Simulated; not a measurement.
# KTaO3: lattice thermal conductivity, RTA xx against temperature, fitted and tested on a withheld row

System: KTaO3, 1 K, 1 Ta and 3 O in the cell, space group Pm-3m. Cell as run: a = 3.952, b = 3.952, c = 3.952 Å, angles 90.0, 90.0, 90.0°, 5 atoms. From the study “KTaO3 (Pm-3m): lattice thermal conductivity”.

Method: DFT LDA, scalar-relativistic, plane waves, PAW. Settings shared by all rows: cutoff 420 eV, 6×6×6 k-mesh, fixed occupations, third order supercell 3×3×3, pair cutoff 4.99 Å, distances inside cutoff 6, atoms in the supercell 135, q-mesh of the transport sums 13×13×13, isotopes natural, dipole term asked on, 3×3×3 supercell. The program's warnings: rigid motions undeclared and third order batch solves more supercells. A measured thermal conductivity near room temperature is 17 W/m/K (arxiv:2307.02058); the calculated 13.7 W/m/K differs by -20 %. Missing scattering can't explain a value that is too low; the supercell, the cutoff, the meshes, the functional and the use of 0 K frequencies can. The conductivities include the coherence part between close branches; the shares for grains, isotopes, branches and paths are of the relaxation-time populations alone. Cubic couplings among atoms farther apart than the pair cutoff are dropped, and neither the cutoff nor the q-mesh was shown to be converged here.

Computed values, one withheld:

| temperature (K) | lattice thermal conductivity, RTA xx (W/m/K) |
| --- | --- |
| 100 | 29.56 |
| 150 | 20.87 |
| 200 | 16.36 |
| 300 | 11.61 |
| 400 | 9.12 |
| 500 | ? |
| 600 | 6.51 |
| 800 | 5.14 |

Q: What lattice thermal conductivity, RTA xx should the row at temperature = 500 K hold? Fit a suitable law to the other rows.

**Law.** When phonons scatter mainly on other phonons, their number grows with T and κ falls roughly as 1/T at high temperature, a straight line of ln κ against ln T. Only rows from 300 K up are used. In symbols, ln κ = c0 + c1 ln T, with lattice thermal conductivity, RTA xx in W/m/K.

**Fit.** Least squares on 4 rows: the means are 6.1942 for ln T and 2.0432 for ln κ; the sums about the means are Sxx = 0.563159 and Sxy = -0.467928. So c1 = Sxy/Sxx = -0.8309 and c0 = 2.0432 − c1 × 6.1942 = 7.19.

| temperature (K) | ln T | ln κ | computed | fit | computed − fit |
| --- | --- | --- | --- | --- | --- |
| 300 | 5.7038 | 2.4519 | 11.61 | 11.597 | 0.013 |
| 400 | 5.9915 | 2.2105 | 9.12 | 9.131 | -0.011 |
| 600 | 6.3969 | 1.8733 | 6.51 | 6.520 | -0.010 |
| 800 | 6.6846 | 1.6371 | 5.14 | 5.133 | 0.007 |

The exponent is c1 = -0.831, against −1 for the simple law.

**Prediction.** At temperature = 500 K, ln T = 6.2146, the fit gives ln κ = 2.0263, so the law predicts 7.586 W/m/K. The computed value is 7.57 W/m/K, 0.016 below the prediction (0.2 % of it). The row lies between fitted rows, so this is an interpolation.

Cost of the run (finite-displacement phonons and thermal conductivity, LDA, KTaO3, 5 atoms in the unit cell, k-mesh 6×6×6, cutoff 420 eV, supercell 3×3×3, third-order supercell 3×3×3, dense mesh 13×13×13): 10 min of wall time on 1 × NVIDIA GB200 with 18 threads of Arm Neoverse V2, shared host.

[Hosts, paths, dates, database ids (printed as entryN), source tags and the programs' standing remarks are cut or masked in the printed files.]

[A step with changed settings may run another functional than the one named; its input shows which.]
